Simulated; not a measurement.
# Phonon-limited resistivity of ScGa₃ at 80 K: its fall below the linear law from five Einstein modes

Well above its phonon energies, a metal has a phonon resistivity proportional to temperature. Carried down to liquid-nitrogen conditions, that straight line overestimates the resistivity, and one needs to know by how much. The question is put here for ScGa₃, a cubic intermetallic of the AuCu₃ type, at 80 K. The first attempt below contains an error, which is found and corrected further on.

## The law and its thermal weight

The conductivity has the Drude form, with a Fermi-surface average in place of ne²/m:

σ = ε₀ω_p²τ, ω_p² = (e²/ε₀V) Σ v_x² δ(ε − E_F)

Here v_x is the velocity along the current. For τ, the Boltzmann equation is solved to lowest variational order (Ziman): the field is assumed to shift the Fermi surface rigidly.

A phonon of energy ħω is absorbed at a rate proportional to its occupation n, times the number of electrons that find an empty state higher by ħω. With a constant density of states that number is proportional to ħω(n + 1). Emission balances absorption, and the sum over phonons is

1/τ = (4πk_BT/ħ) ∫ (dω/ω) α²F_tr(ω) x²n(n + 1), x = ħω/k_BT

The function α²F_tr weights each scattering event by the loss of velocity along the current. It is now cut into five bins, each replaced by one Einstein mode with the bin's share of the coupling, λᵢ = 2∫α²F_tr dω/ω. Then

ħ/τ = 2πk_BT λ_eff, λ_eff = Σ λᵢgᵢ, gᵢ = xᵢ²n(n + 1)

When every gᵢ is 1, λ_eff becomes λ_tr = Σ λᵢ and the linear law returns.

| quantity | symbol | value | unit | origin |
| --- | --- | --- | --- | --- |
| Drude plasma energy | ħω_p | 7.123 | eV | computed [1] |
| temperature | T | 80 | K | chosen condition |
| share of the transport coupling from phonons between 0.0 and 6.5 meV | λ_1 | 0.0214 | – | computed [1] |
| their root-mean-square energy | ħω_1 | 5.03 | meV | computed [1] |
| share of the transport coupling from phonons between 6.5 and 13.0 meV | λ_2 | 0.0940 | – | computed [1] |
| their root-mean-square energy | ħω_2 | 9.86 | meV | computed [1] |
| share of the transport coupling from phonons between 13.0 and 19.6 meV | λ_3 | 0.255 | – | computed [1] |
| their root-mean-square energy | ħω_3 | 16.5 | meV | computed [1] |
| share of the transport coupling from phonons between 19.6 and 26.1 meV | λ_4 | 0.0395 | – | computed [1] |
| their root-mean-square energy | ħω_4 | 20.4 | meV | computed [1] |
| share of the transport coupling from phonons between 26.1 and 32.6 meV | λ_5 | 0.133 | – | computed [1] |
| their root-mean-square energy | ħω_5 | 29.4 | meV | computed [1] |
| meshes of the full calculation: k mesh of the density; phonon wavevectors solved; fine mesh of the Fermi-surface sums (the scattering mesh) | meshes | 12×12×12; 3×3×3; 20×20×20 | – | computed [1] |
| mean resistivity at 300 K on a scattering mesh of half the divisions, relative to the full mesh (a gauge of the mesh error) | δ_mesh | −8.7 | % | computed [1] |
| volume per atom of the cell used | V_calc | 16.63 | Å³ | computed [1] |
| volume per atom of the measured cell | V_exp | 17.17 | Å³ | cell of a diffraction study, from a crystallographic database (temperature not stated) |

[1] Computed: unnamed code, DFT PBEsol, scalar-relativistic, plane waves, PAW.

Constants: k_B = 8.6173×10⁻⁵ eV/K; ε_0 = 8.8542×10⁻¹² F/m; ħ = 6.5821×10⁻¹⁶ eV s.

## First attempt

The thermal energy is

k_BT = 8.6173×10⁻⁵ eV/K × 80 K × 10³ meV/eV = 6.894 meV

The Bose product is written with a hyperbolic sine, n(n + 1) = 1/sinh²x, so that g = [x/sinh x]². This tends to 1 for soft modes and vanishes exponentially for hard ones, as it should. The sum is

λ_eff = 0.0214 × [(5.03/6.894)/sinh(5.03/6.894)]²
+ 0.0940 × [(9.86/6.894)/sinh(9.86/6.894)]²
+ 0.255 × [(16.5/6.894)/sinh(16.5/6.894)]²
+ 0.0395 × [(20.4/6.894)/sinh(20.4/6.894)]²
+ 0.133 × [(29.4/6.894)/sinh(29.4/6.894)]²
= 0.1227

The resistivity follows from ρ = ħ(ħ/τ)/[ε₀(ħω_p)²]. The electronvolts cancel and leave s·m/F, which is Ω m; the factor 10⁸ converts to µΩ cm:

ρ = 6.5821×10⁻¹⁶ × 2π × 6.894 × 0.1227 × 10⁻³ / (8.8542×10⁻¹² × 7.123²) × 10⁸ = 0.779 µΩ cm

## A check at small x

The two limits of g do not test how fast it leaves 1. For small x the Bose function is n ≈ 1/x − 1/2 + x/12, which gives

x²n(n + 1) ≈ 1 − x²/12

This is also how the Einstein heat capacity begins to fall, and x²n(n + 1) is that same function. The form used above behaves differently. With sinh x ≈ x + x³/6,

[x/sinh x]² ≈ 1 − x²/3

The first loss of weight is four times too large. For the softest bin, with x near 0.73, the weight should drop by about 4 %, not by some 16 %.

The fault lies in the Bose product. Correctly,

n(n + 1) = eˣ/(eˣ − 1)² = 1/(e^(x/2) − e^(−x/2))² = 1/[4 sinh²(x/2)]

and therefore

gᵢ = [(xᵢ/2)/sinh(xᵢ/2)]²

Using x in place of x/2 doubled every phonon energy, which is the same as evaluating the weights at 40 K.

## The corrected values

- Bin 1: x₁/2 = 5.03/(2 × 6.894) = 0.3648; sinh = 0.3730; g₁ = 0.957
- Bin 2: x₂/2 = 9.86/(2 × 6.894) = 0.7151; sinh = 0.7776; g₂ = 0.846
- Bin 3: x₃/2 = 16.5/(2 × 6.894) = 1.197; sinh = 1.503; g₃ = 0.634
- Bin 4: x₄/2 = 20.4/(2 × 6.894) = 1.480; sinh = 2.082; g₄ = 0.505
- Bin 5: x₅/2 = 29.4/(2 × 6.894) = 2.132; sinh = 4.158; g₅ = 0.263

The effective and the full coupling are

λ_eff = 0.0214 × 0.957 + 0.0940 × 0.846 + 0.255 × 0.634 + 0.0395 × 0.505 + 0.133 × 0.263 = 0.317

λ_tr = 0.0214 + 0.0940 + 0.255 + 0.0395 + 0.133 = 0.543

The scattering rate and the resistivity become

ħ/τ = 2π × 6.894 meV × 0.317 = 13.73 meV

ρ = 6.5821×10⁻¹⁶ × 13.73 × 10⁻³ / (8.8542×10⁻¹² × 7.123²) × 10⁸ = 2.01 µΩ cm

The share of the linear law that is left is

ρ/ρ_lin = λ_eff/λ_tr = 0.317/0.543 = 0.584

Within the formula, the resistivity at 80 K has thus fallen about 42 % below the straight line, which would give 2.01/0.584, or about 3.4 µΩ cm. Most of the fall comes from bins 3 and 5: the first holds nearly half of the coupling, and the second is largely frozen out.

## Against the fuller calculations

| quantity | estimate | reference | unit | estimate less reference |
| --- | --- | --- | --- | --- |
| resistivity at 80 K | 2.01 | 1.82 (a) | µΩ cm | +0.190 (+10.4 %) |
| resistivity at 80 K, against the run's own lowest-order value | 2.01 | 2.00 (a) | µΩ cm | +0.010 (+0.5 %) |

(a) Full calculation, as in [1].

Both references are computed, from the same electrons, phonons and couplings as the estimate. The lowest-order value makes the same rigid shift, so it does not test that assumption. Nor does it test the five modes alone. At high temperature, where every gᵢ is near 1 and the binning hardly matters, the formula lies above the run's lowest-order value by clearly more than 0.5 %. The two must therefore differ in something besides the binning, possibly in the density of states, which the formula holds constant. The agreement to 0.5 % at 80 K shows that these differences together leave little trace here. It does not show that each of them is small, since they may partly cancel.

What the rigid shift costs can be read from the two references themselves: 2.00/1.82 = 1.10. This accounts for nearly all of the estimate's excess of 10.4 % over the full solution. Its sign is the expected one, since the lowest-order solution bounds the resistivity from above. In the full solution the electron distribution can adjust to scattering that is inelastic and uneven over the Fermi surface, and so carries more current. This gap widens on cooling, so the formula should be trusted less below 80 K.

Held against the same straight line, the full solution keeps a share of about 0.584 × 1.82/2.01 ≈ 0.53, a fall of roughly 47 %. This is not the fall below its own linear law, however. At high temperature the full solution runs clearly below the formula's line. So does the run's lowest-order value, which means that the rigid shift is not the main reason. Measured from its own, nearly linear course at high temperature, the full solution falls by less than 47 %.

A real sample adds impurity and electron–electron scattering, while phonon drag would lower the resistivity. All three are absent from the estimate and from both references.

## What limits the accuracy

For the share of the formula's own linear law, the main input is the set of phonon energies. The plasma energy cancels, and so does any common error of the couplings. The sensitivity of one weight is

d ln g/d ln x = 2[1 − (x/2) coth(x/2)]

Averaged over the bins with their parts λᵢgᵢ, this is about −0.9: phonons that are 1 % stiffer lower the share by about 0.9 %.

The computed cell has 16.63 Å³ per atom against 17.17 Å³ measured, about 3 % less. With a Grüneisen parameter of roughly 2, its phonons are some 6 % too stiff, and the share should rise by about 0.03. If the diffraction cell was measured at room temperature, part of the difference is thermal expansion that has largely gone at 80 K, and the correction is smaller.

The weights depend only on ω/T, so the same derivative gives the local temperature law of this formula: ρ varies as about T^1.9 near 80 K, and the full solution rises slightly more steeply. A nearly quadratic rise in this range is therefore, by itself, no sign of electron–electron scattering.

The resistivity itself is limited by the couplings, to which it is proportional. Halving the divisions of the scattering mesh changes the computed value at 300 K by −8.7 %, and convergence is slower at low temperature, where soft, long-wave phonons count for more. The 2.01 µΩ cm is therefore uncertain by something like a tenth from this source alone. The share within the formula is better determined, because only errors that differ between soft and hard phonons remain in it.

Measured cost of this study's runs, whether or not they are used above (PBEsol, ScGa3, 4 atoms, cutoff 420 eV), all on 1 × NVIDIA GB200 with 16 threads of Arm Neoverse V2, shared host:

| run | k-mesh | q-mesh | dense mesh | wall time |
| --- | --- | --- | --- | --- |
| cell relaxation | 8×8×8 | – | – | 2.9 s |
| DFPT phonons and electron-phonon coupling | 12×12×12 | 3×3×3 | 20×20×20 | 42 s |

[Starting structures of one or more of these runs were taken from the Crystallography Open Database.]
